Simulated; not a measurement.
# Monolayer CaHBr: surface electronic structure

How far below the vacuum do the levels of monolayer CaHBr lie, and where along the normal do they sit?

Program: an electronic-structure code. Level of theory: DFT, PBEsol, plane-wave PAW, default files, scalar-relativistic, in the first sound run; inputs show where later runs differ. Results are calculated unless marked as measured.

**1. Starting point**

The cell holds 6 atoms: 2 Br, 2 Ca and 2 H. Its edges and angles: a = 3.858 Å, b = 3.858 Å, c = 20.221 Å, α = 90.0°, β = 90.0°, γ = 90.0°. It derives from CaHBr. How the cell was made: sheets cut from a layered crystal; 1 sheet. Regions: L1, 1 atom (1 Br); L2, 1 atom (1 Ca); L3, 2 atoms (2 H); in, 1 atom (1 Ca); rest, 1 atom (1 Br). Vacuum lies along c.

**2. Relaxing the atoms**

The cut or typed positions aren't at rest, and spectra shift with geometry, so the relaxation comes first. A dispersion term is on.

The input, input.yaml:

```yaml
crystal:
  lattice:
    - [3.858, 0.0, 0.0]
    - [0.0, 3.858, 0.0]
    - [0.0, 0.0, 20.22126]
  atoms:
    - { symbol: Br, position: [0.5, 0.0, 0.629103231] }
    - { symbol: Ca, position: [0.0, 0.5, 0.554771068] }
    - { symbol: H, position: [0.5, 0.5, 0.5] }
    - { symbol: H, position: [0.0, 0.0, 0.5] }
    - { symbol: Ca, position: [0.5, 0.0, 0.445228932] }
    - { symbol: Br, position: [0.0, 0.5, 0.370896769] }
kpoints:
  mp_grid: { grid: [6, 6, 1] }
scf:
  occupations: { method: fermi_dirac, width: 0.02 }
  n_extra_bands: 8
hamiltonian:
  xc: pbesol
  pseudopotentials: { kind: paw }
  dispersion: d3bj
output:
  forces: true
  write_potential: true
  volumetric_format: []
relax:
  f_tol: 0.03
  max_steps: 45
  cell: { fix: [c, alpha, beta] }
```

Started as:

```bash
$ dft run input.yaml --threads 2 --pin off --max-ram 4096MiB --backend cpu --events-out ev --progress --plain --runs-dir out
```

Numbers of over 12 decimals in the logs are rounded to 6 here.

Output:

```text
scf.n_extra_bands = 8 over 18 filled bands (N_el = 36.0): the run solves 26 bands
Engine: dft, aarch64-unknown-linux-gnu
Pseudopotentials: kind: paw
Pseudopotential: Br, paw, valence charge 7, recommended cutoff 420 eV (normal), Br.paw
Pseudopotential: Ca, paw, valence charge 10, recommended cutoff 420 eV (normal), Ca.paw
Pseudopotential: H, paw, valence charge 1, recommended cutoff 420 eV (normal), H.paw
Functional definition: PBEsol
  exchange = pbesol_x
  correlation = pbesol_c
Crystal: 6 atoms, lattice volume = 300.977 Å³
Basis set: ecut = 420 eV, 5931 PW (Γ), exchange–correlation on 54×54×288 points (8 copies of the dense FFT grid, shifted against one another)
Bands: 26, of which v1, the nominal top of the filled ones, is band 18 counted from 1 (17 counted from 0)
Symmetry: 16 space group operations
Space group: P4/nmm (ITA 129), of the structure as read, at distance tolerance 6.7e-5 Å
k-points: 10 of 36
Non-local potential: Br, projectors of the file, l = 0: 2, l = 1: 2, l = 2: 2
Non-local potential: Ca, projectors of the file, l = 0: 3, l = 1: 2, l = 2: 2
Non-local potential: H, projectors of the file, l = 0: 2, l = 1: 1
PAW form: soft (Blöchl's): semilocal exchange-correlation on the pseudo side does not see the compensation charge
PAW frozen core: Br, regenerated for the run's functional, and the local potential with it (the file was generated under x = pbe(κ = 0.804, μ = 0.219515), c = pbe(β = 0.066725))
PAW frozen core: Ca, regenerated for the run's functional, and the local potential with it (the file was generated under x = pbe(κ = 0.804, μ = 0.219515), c = pbe(β = 0.066725))
PAW one-centre angular grid: Br, 110 points (default); XC on 64 Gauss nodes
PAW one-centre angular grid: Ca, 110 points (default); XC on 64 Gauss nodes
PAW one-centre angular grid: H, 110 points (default); XC on 64 Gauss nodes
Initial density: superposition of atomic densities (neutral atoms: chi_scale 0, normalization atom), corrected by the library's trained network
Initial wavefunctions: pseudopotential atomic-orbital guess
Functional: x = pbesol(κ = 0.804, μ = 0.123457), c = pbesol(β = 0.046)
SCF iter   1: F=—  HF=-9100.549468 eV  |F-HF|=—  |Δ(HF+E_count)|=         —  Δρ=3.08e-3  dr2=2.57e-2  ethr=1.77e-3  ⟨swp⟩=18.0  Hψ=2279  notcnv=0  defer=1
preconditioner: auto → Resta (q_TF=auto, 1.915 Å⁻¹)  ε∞=2.0  [insulator: Δε(μ)=4.379 eV  Ē_g=9.411 eV  σ=0.020 eV  W_gap=1.00  n_scr=40 (ndim 8)  ℏωp=9.6 eV  f_vac=0.579  D(μ)=0.00/eV (n_scr^D=0)  ε∞_Penn≈2.0  vacuum switching on, ρ_ref=6.4e-3 e/Å³]
SCF iter   2: F=—  HF=-9100.542771 eV  |F-HF|=—  |Δ(HF+E_count)|=   6.70e-3  Δρ=1.31e-3  dr2=3.90e-3  ethr=7.14e-5  ⟨swp⟩=2.4  Hψ=488  notcnv=0  defer=31
SCF iter   3: F=—  HF=-9100.542619 eV  |F-HF|=—  |Δ(HF+E_count)|=   1.52e-4  Δρ=2.17e-4  dr2=3.26e-4  ethr=1.08e-5  ⟨swp⟩=2.8  Hψ=417  notcnv=0  defer=31
SCF iter   4: F=—  HF=-9100.542617 eV  |F-HF|=—  |Δ(HF+E_count)|=   2.70e-6  Δρ=9.28e-5  dr2=1.60e-5  ethr=9.05e-7  ⟨swp⟩=2.0  Hψ=310  notcnv=0  defer=31
SCF iter   5: F=—  HF=-9100.542457 eV  |F-HF|=—  |Δ(HF+E_count)|=   1.59e-4  Δρ=1.89e-5  dr2=1.78e-6  ethr=4.45e-8  ⟨swp⟩=2.8  Hψ=425  notcnv=0  defer=31
SCF iter   6: F=-9100.542458 eV  HF=-9100.542458 eV  |F-HF|=1.12e-7  |Δ(HF+E_count)|=   3.46e-7  Δρ=4.12e-6  dr2=4.45e-8  ethr=2.78e-10  ⟨swp⟩=8.9  Hψ=1913  notcnv=0
SCF 1 converged in 6 iterations: F = -9100.542458 eV  dr2 = 4.45e-8
  greatest PAW one-centre occupation: 0.995 electrons in one spin orbital (limit 2), on the Ca atom at site 4 (counted from 0), in its partial waves of l = 0
relax step   1: F+E_penalty+E_count = -9100.54245791 eV  Δ(F+E_penalty+E_count) = +0.000e0 eV  max|allowed force component| = 1.046e0 eV/Å  Δτ_max = 0.0000 Å  P = -0.803 GPa  Ω = 300.977 Å³  fix = [c, alpha, beta]  reactions: c -0.423 GPa  (6 SCF iters, dr2 threshold 1.00e-7 eV, accepted)
Crystal: 6 atoms, lattice volume = 297.770 Å³
Basis set: ecut = 420 eV, 5835 PW (Γ), exchange–correlation on 54×54×288 points (8 copies of the dense FFT grid, shifted against one another)
Initial density: handed on by an earlier stage of this run
Initial wavefunctions: those handed on with the density
iter 1 solved again at ethr=2.67e-4 eV; its pass at ethr=3.10e-3 eV (dr2=9.62e-2 eV) is discarded
SCF iter   1: F=—  HF=-9100.732112 eV  |F-HF|=—  |Δ(HF+E_count)|=         —  Δρ=4.30e-3  dr2=9.89e-2  ethr=2.67e-4  ⟨swp⟩=2.2  Hψ=2052  notcnv=0
preconditioner: auto → Resta (q_TF=auto, 1.918 Å⁻¹)  ε∞=2.0  [insulator: Δε(μ)=3.851 eV  Ē_g=9.650 eV  σ=0.020 eV  W_gap=1.00  n_scr=40 (ndim 8)  ℏωp=9.6 eV  f_vac=0.577  D(μ)=0.00/eV (n_scr^D=0)  ε∞_Penn≈2.0  vacuum switching on, ρ_ref=6.8e-3 e/Å³]
SCF iter   2: F=—  HF=-9100.714558 eV  |F-HF|=—  |Δ(HF+E_count)|=   1.76e-2  Δρ=2.30e-3  dr2=1.23e-2  ethr=2.67e-4  ⟨swp⟩=2.3  Hψ=450  notcnv=0  defer=1
SCF iter   3: F=—  HF=-9100.716706 eV  |F-HF|=—  |Δ(HF+E_count)|=   2.15e-3  Δρ=7.23e-4  dr2=1.75e-3  ethr=3.41e-5  ⟨swp⟩=2.8  Hψ=435  notcnv=0  defer=1
SCF iter   4: F=—  HF=-9100.717626 eV  |F-HF|=—  |Δ(HF+E_count)|=   9.20e-4  Δρ=1.50e-4  dr2=7.47e-5  ethr=4.86e-6  ⟨swp⟩=2.1  Hψ=403  notcnv=0  defer=1
SCF iter   5: F=—  HF=-9100.717545 eV  |F-HF|=—  |Δ(HF+E_count)|=   8.04e-5  Δρ=3.90e-5  dr2=4.67e-6  ethr=2.08e-7  ⟨swp⟩=2.3  Hψ=434  notcnv=0  defer=2
SCF iter   6: F=-9100.717554 eV  HF=-9100.717554 eV  |F-HF|=1.21e-7  |Δ(HF+E_count)|=   8.54e-6  Δρ=7.11e-6  dr2=1.27e-7  ethr=1.67e-9  ⟨swp⟩=11.8  Hψ=1937  notcnv=0
SCF 2 converged in 6 iterations: F = -9100.717554 eV  dr2 = 1.27e-7
relax step   2: F+E_penalty+E_count = -9100.71755398 eV  Δ(F+E_penalty+E_count) = -1.751e-1 eV  max|allowed force component| = 4.345e-1 eV/Å  Δτ_max = 0.1950 Å  P = -0.686 GPa  Ω = 297.770 Å³  energy of the carried Pulay correction = +3.048e-4 eV  fix = [c, alpha, beta]  reactions: c -0.120 GPa  (6 SCF iters, dr2 threshold 6.00e-7 eV, accepted)
Crystal: 6 atoms, lattice volume = 289.244 Å³
Basis set: ecut = 420 eV, 5611 PW (Γ), exchange–correlation on 54×54×288 points (8 copies of the dense FFT grid, shifted against one another)
iter 1 solved again at ethr=1.56e-5 eV; its pass at ethr=3.10e-3 eV (dr2=5.60e-3 eV) is discarded
SCF iter   1: F=—  HF=-9100.786871 eV  |F-HF|=—  |Δ(HF+E_count)|=         —  Δρ=1.42e-3  dr2=5.27e-3  ethr=1.56e-5  ⟨swp⟩=4.1  Hψ=1989  notcnv=0
preconditioner: auto → Resta (q_TF=auto, 1.928 Å⁻¹)  ε∞=2.0  [insulator: Δε(μ)=4.140 eV  Ē_g=9.830 eV  σ=0.020 eV  W_gap=1.00  n_scr=40 (ndim 8)  ℏωp=9.8 eV  f_vac=0.579  D(μ)=0.00/eV (n_scr^D=0)  ε∞_Penn≈2.0  vacuum switching on, ρ_ref=7.0e-3 e/Å³]
SCF iter   2: F=—  HF=-9100.785959 eV  |F-HF|=—  |Δ(HF+E_count)|=   9.12e-4  Δρ=6.35e-4  dr2=1.10e-3  ethr=1.46e-5  ⟨swp⟩=2.0  Hψ=299  notcnv=0
SCF iter   3: F=—  HF=-9100.785922 eV  |F-HF|=—  |Δ(HF+E_count)|=   3.74e-5  Δρ=8.84e-5  dr2=2.06e-5  ethr=3.07e-6  ⟨swp⟩=2.1  Hψ=368  notcnv=0
SCF iter   4: F=—  HF=-9100.785763 eV  |F-HF|=—  |Δ(HF+E_count)|=   1.58e-4  Δρ=2.53e-5  dr2=4.28e-6  ethr=5.71e-8  ⟨swp⟩=2.6  Hψ=420  notcnv=0
SCF iter   5: F=-9100.785763 eV  HF=-9100.785763 eV  |F-HF|=1.48e-7  |Δ(HF+E_count)|=   1.23e-7  Δρ=6.96e-6  dr2=3.56e-7  ethr=1.67e-9  ⟨swp⟩=9.7  Hψ=1992  notcnv=0
SCF 3 converged in 5 iterations: F = -9100.785763 eV  dr2 = 3.56e-7
relax step   3: F+E_penalty+E_count = -9100.78576311 eV  Δ(F+E_penalty+E_count) = -6.821e-2 eV  max|allowed force component| = 6.789e-2 eV/Å  Δτ_max = 0.0578 Å  P = -0.377 GPa  Ω = 289.244 Å³  energy of the carried Pulay correction = +1.131e-3 eV  fix = [c, alpha, beta]  reactions: c -0.072 GPa  (5 SCF iters, dr2 threshold 6.00e-7 eV, accepted)
[...]
relax step   4: F+E_penalty+E_count = -9100.79984725 eV  Δ(F+E_penalty+E_count) = -1.408e-2 eV  max|allowed force component| = 1.248e-2 eV/Å  Δτ_max = 0.0407 Å  P = +0.006 GPa  Ω = 280.819 Å³  energy of the carried Pulay correction = +1.972e-3 eV  fix = [c, alpha, beta]  reactions: c -0.025 GPa  (5 SCF iters, dr2 threshold 6.00e-7 eV, accepted)
Basis set: ecut = 420 eV, 5499 PW (Γ), exchange–correlation on 50×50×288 points (8 copies of the dense FFT grid, shifted against one another)
Initial wavefunctions: pseudopotential atomic-orbital guess (no wavefunctions were taken with the density)
iter 1 solved again at ethr=6.80e-6 eV; its pass at ethr=3.10e-3 eV (dr2=2.45e-3 eV) is discarded
SCF iter   1: F=—  HF=-9100.798329 eV  |F-HF|=—  |Δ(HF+E_count)|=         —  Δρ=6.24e-5  dr2=1.35e-6  ethr=6.80e-6  ⟨swp⟩=3.9  Hψ=2733  notcnv=0
eigensolver tolerance schedule: the retry pair's looser diagonalisation over-reported the residual by 1807.88 of it (diagonalisation noise at an unbounded share of the residual, at the tolerance the schedule requests for it); recorded, not acted on — ethr = c·dr2/N_el stays at c = 1.0e-1
preconditioner: auto → Resta (q_TF=auto, 1.937 Å⁻¹)  ε∞=2.0  [insulator: Δε(μ)=4.075 eV  Ē_g=9.909 eV  σ=0.020 eV  W_gap=1.00  n_scr=40 (ndim 8)  ℏωp=9.9 eV  f_vac=0.574  D(μ)=0.00/eV (n_scr^D=0)  ε∞_Penn≈2.0  vacuum switching on, ρ_ref=7.1e-3 e/Å³]
SCF iter   2: F=—  HF=-9100.798150 eV  |F-HF|=—  |Δ(HF+E_count)|=   1.79e-4  Δρ=3.12e-5  dr2=3.00e-7  ethr=3.76e-9  ⟨swp⟩=3.4  Hψ=621  notcnv=0
SCF iter   3: F=—  HF=-9100.798152 eV  |F-HF|=—  |Δ(HF+E_count)|=   1.64e-6  Δρ=4.08e-6  dr2=1.68e-8  ethr=8.34e-10  ⟨swp⟩=2.0  Hψ=340  notcnv=0
SCF iter   4: F=—  HF=-9100.798152 eV  |F-HF|=—  |Δ(HF+E_count)|=   2.18e-8  Δρ=8.45e-7  dr2=1.27e-9  ethr=4.66e-11  ⟨swp⟩=2.1  Hψ=361  notcnv=0
SCF iter   5: F=—  HF=-9100.798152 eV  |F-HF|=—  |Δ(HF+E_count)|=  8.08e-10  Δρ=2.75e-7  dr2=2.48e-10  ethr=3.52e-12  ⟨swp⟩=2.7  Hψ=412  notcnv=0
SCF iter   6: F=-9100.798152 eV  HF=-9100.798152 eV  |F-HF|=2.18e-11  |Δ(HF+E_count)|=  1.09e-10  Δρ=7.61e-8  dr2=2.17e-11  ethr=1.00e-12  ⟨swp⟩=11.6  Hψ=1643  notcnv=0
SCF 5 converged in 6 iterations: F = -9100.798152 eV  dr2 = 2.17e-11
relax step   5: F+E_penalty+E_count = -9100.79815181 eV  Δ(F+E_penalty+E_count) = +1.695e-3 eV  max|allowed force component| = 1.231e-2 eV/Å  Δτ_max = 0.0000 Å  P = +0.003 GPa  Ω = 280.819 Å³  fix = [c, alpha, beta]  reactions: c -0.026 GPa  stress off target by 1.74e-2 GPa on what of the cell is left free  SCF on the basis re-selected at this cell (its energy is not comparable with the rows above)  (6 SCF iters)
basis re-selected at this cell: Δ(F+E_penalty+E_count) = +1.695e-3 eV, ΔP = -0.003 GPa vs the last step (what re-selecting the basis moved, of the pressure what is left beyond the Pulay correction that the steps carried, after the strain that the cell walked since its last selection, with what the two solves' SCF thresholds leave and, on support functions, any second-order correction that the steps lacked; it is no measure of the basis error at this ecutwfc). The dense FFT grid was sized anew with the basis: this SCF ran on 25×25×144 points, the steps before it on 27×27×144, so part of this shift can come from that change (see relax.cell in the input reference). [rest of the remark cut]
WARN: The input density's exchange-correlation potential varies sharply where the density is thin. Do not read a vacuum level from v_tot or v_xc, or from such a field of the output density. On a cell that repeats whose density bears no net charge and no dipole along the vacuum's axis use v_es (v_loc + v_h of the components); under efield.dipole_correction with no amplitude use v_es + v_field, which holds any external [...]
SCF converged after 6 iterations
Free energy (F): -9100.798152 eV
Harris-Foulkes:  -9100.798152 eV  (|F-HF|=2.18e-11)
Internal energy: -9100.798152 eV  (E = F + TS)
E sigma→0 (E₀):  -9100.798152 eV
Fermi energy:    -0.241745 eV
--- Per-component energies (eV) ---
  E_band       = -546.826884
  E_kinetic    = 853.695689
  E_local      = -14362.236109  (includes V_loc(G=0)·N_el)
  E_nonlocal   = 273.155000
  E_hartree    = 6708.968418
  E_xc         = -815.376265
  E_vxc        = -575.240505  (∫ρ·V_xc dr)
  E_paw        = -6080.178871  (= ΣΔE_a)
  E_vpaw       = -154.134959  (= ΣTr[D̂ρ^β])
  E_aug_tail   = -0.002364  (compensation charges beyond the density's cutoff)
  E_ewald      = 4321.677892
  E_disp       = -0.923672  (pairwise vdW)
  E_core_change = 0.422129  (= ΣΔE_core)
  E_smearing   = -0.000000  (= −TS)
  E_closure    = -0.000000  (closes the sum)
  Σ components = -9100.798152   (vs F -9100.798152, Δ=0.00e0)
--- Forces (eV/Å), atoms counted from 1 ---
  atom   1  Br    -0.00000000     0.00000000    -0.01230635
  atom   2  Ca    -0.00000000     0.00000000     0.01215134
  atom   3  H     -0.00000000     0.00000000    -0.00000000
  atom   4  H     -0.00000000     0.00000000     0.00000000
  atom   5  Ca     0.00000000     0.00000000    -0.01215134
  atom   6  Br     0.00000000     0.00000000     0.01230635
  max |Σ_I F_I| component: 6.31e-29 eV/Å
--- Stress (GPa, compression-positive) ---
        0.017371       0.000000      -0.000000
        0.000000       0.017371      -0.000000
       -0.000000      -0.000000      -0.026174
  P = ⅓ Tr σ = 0.0029 GPa (0.029 kbar)
--- Band table (eV; the first three rows and the last of 10) ---
  k-point 0: bands = [... 14 lower, -3.0321, -3.0321, -2.8102, -2.2872, 1.7885, 2.5173, 3.1656, 3.3596, ... 4 higher]
  k-point 1: bands = [... 14 lower, -3.0402, -3.0201, -2.6622, -2.3127, 2.1940, 2.5545, 2.9061, 3.1778, ... 4 higher]
  k-point 2: bands = [... 14 lower, -3.0256, -3.0058, -2.6628, -2.6542, 2.3327, 2.5431, 3.0941, 3.5249, ... 4 higher]
  k-point 9: bands = [... 14 lower, -3.6827, -3.6827, -3.2103, -3.2103, 2.3083, 2.3083, 4.0106, 4.0106, ... 4 higher]
--- Relaxed structure (4 steps of the walk, 4 accepted, 1 SCFs on fresh bases) ---
  F+E_penalty+E_count = -9100.79815181 eV   max|allowed force component| = 1.231e-2 eV/Å   (the final SCF, on the basis selected at the relaxed cell)
  cell:  # Å, volume = 280.8190 Å³
    - [3.726569, 0, 0.0]
    - [0, 3.726569, 0.0]
    - [0.0, 0.0, 20.22126]
  atoms:
    - { symbol: Br, position: [0.5, 0, 0.629897] }
    - { symbol: Ca, position: [0, 0.5, 0.563188] }
    - { symbol: H, position: [0.5, 0.5, 0.500000] }
    - { symbol: H, position: [0, 0, 0.500000] }
    - { symbol: Ca, position: [0.5, 0, 0.436812] }
    - { symbol: Br, position: [0, 0.5, 0.370103] }
```

Run time: 9.3 s. Hardware: 2 threads of Arm Neoverse V2, shared host; peak memory 0.5 GiB; 18 s of CPU time.

The steps of the relaxation:

```
step  energy less that of the first step (eV)  largest force component (eV/Å)  pressure (GPa)  volume (Å³)
   1                                   0.0000                          1.0461           -0.80       300.98
   2                                  -0.1751                          0.4345           -0.69       297.77
   3                                  -0.2433                          0.0679           -0.38       289.24
   4                                  -0.2574                          0.0125            0.01       280.82
  5*                                  -0.2557                          0.0123            0.00       280.82
```

Relaxation steps marked * repeat the geometry before them on a plane-wave basis chosen anew for their cell, so energy and pressure can jump there.

Forces are held to the 16 operations that the run works with; a distortion that breaks them can't arise in this run.

```
cell as run  before  after  change
      a (Å)   3.858  3.727  -3.4 %
      b (Å)   3.858  3.727  -3.4 %
```

The atoms that moved most (Å, along periodic axes as changes of fractional coordinates times the final cell, across vacuum about the mean position):

```
atom     dx     dy      dz  length
 Ca2  0.000  0.000   0.170   0.170
 Ca5  0.000  0.000  -0.170   0.170
 Br1  0.000  0.000   0.016   0.016
 Br6  0.000  0.000  -0.016   0.016
```

The relaxed structure:

```xyz
6
Lattice="3.7266 0.0000 0.0000 0.0000 3.7266 0.0000 0.0000 0.0000 20.2213" Properties=species:S:1:pos:R:3
Br    1.8633    0.0000   12.7373
Ca    0.0000    1.8633   11.3884
H     1.8633    1.8633   10.1106
H     0.0000    0.0000   10.1106
Ca    1.8633    0.0000    8.8329
Br    0.0000    1.8633    7.4839
```

Numbers from this step:

| Property | Result |
| --- | --- |
| free energy | -9100.7982 eV |
| Fermi energy | -0.2417 eV |
| symmetry operations | 16 |
| pressure | 0.002856 GPa |
| gap on the k-mesh | 4.076 eV |
| ionisation potential, upper face | 6.776 eV |
| upper vacuum level less the lowest empty level (Kohn–Sham affinity) | 2.700 eV |
| ionisation potential, lower face | 6.776 eV |

The relaxation ends with a largest force component of 0.012 eV/Å.

[end of part 1 of 4]

[Logs are printed without paths, hosts, clocks, repeated set-up lines and the standing remarks that a program may print on its own settings, such as how far it seeks lower states.]

[Hosts, paths, dates, database ids (printed as entryN), source tags and the programs' standing remarks are cut or masked in the printed files.]

[Maps of the electrostatic potential energy from the program leave out the sawtooth potential of an applied field or a dipole correction, so their vacuum need not be flat; work functions include it.]
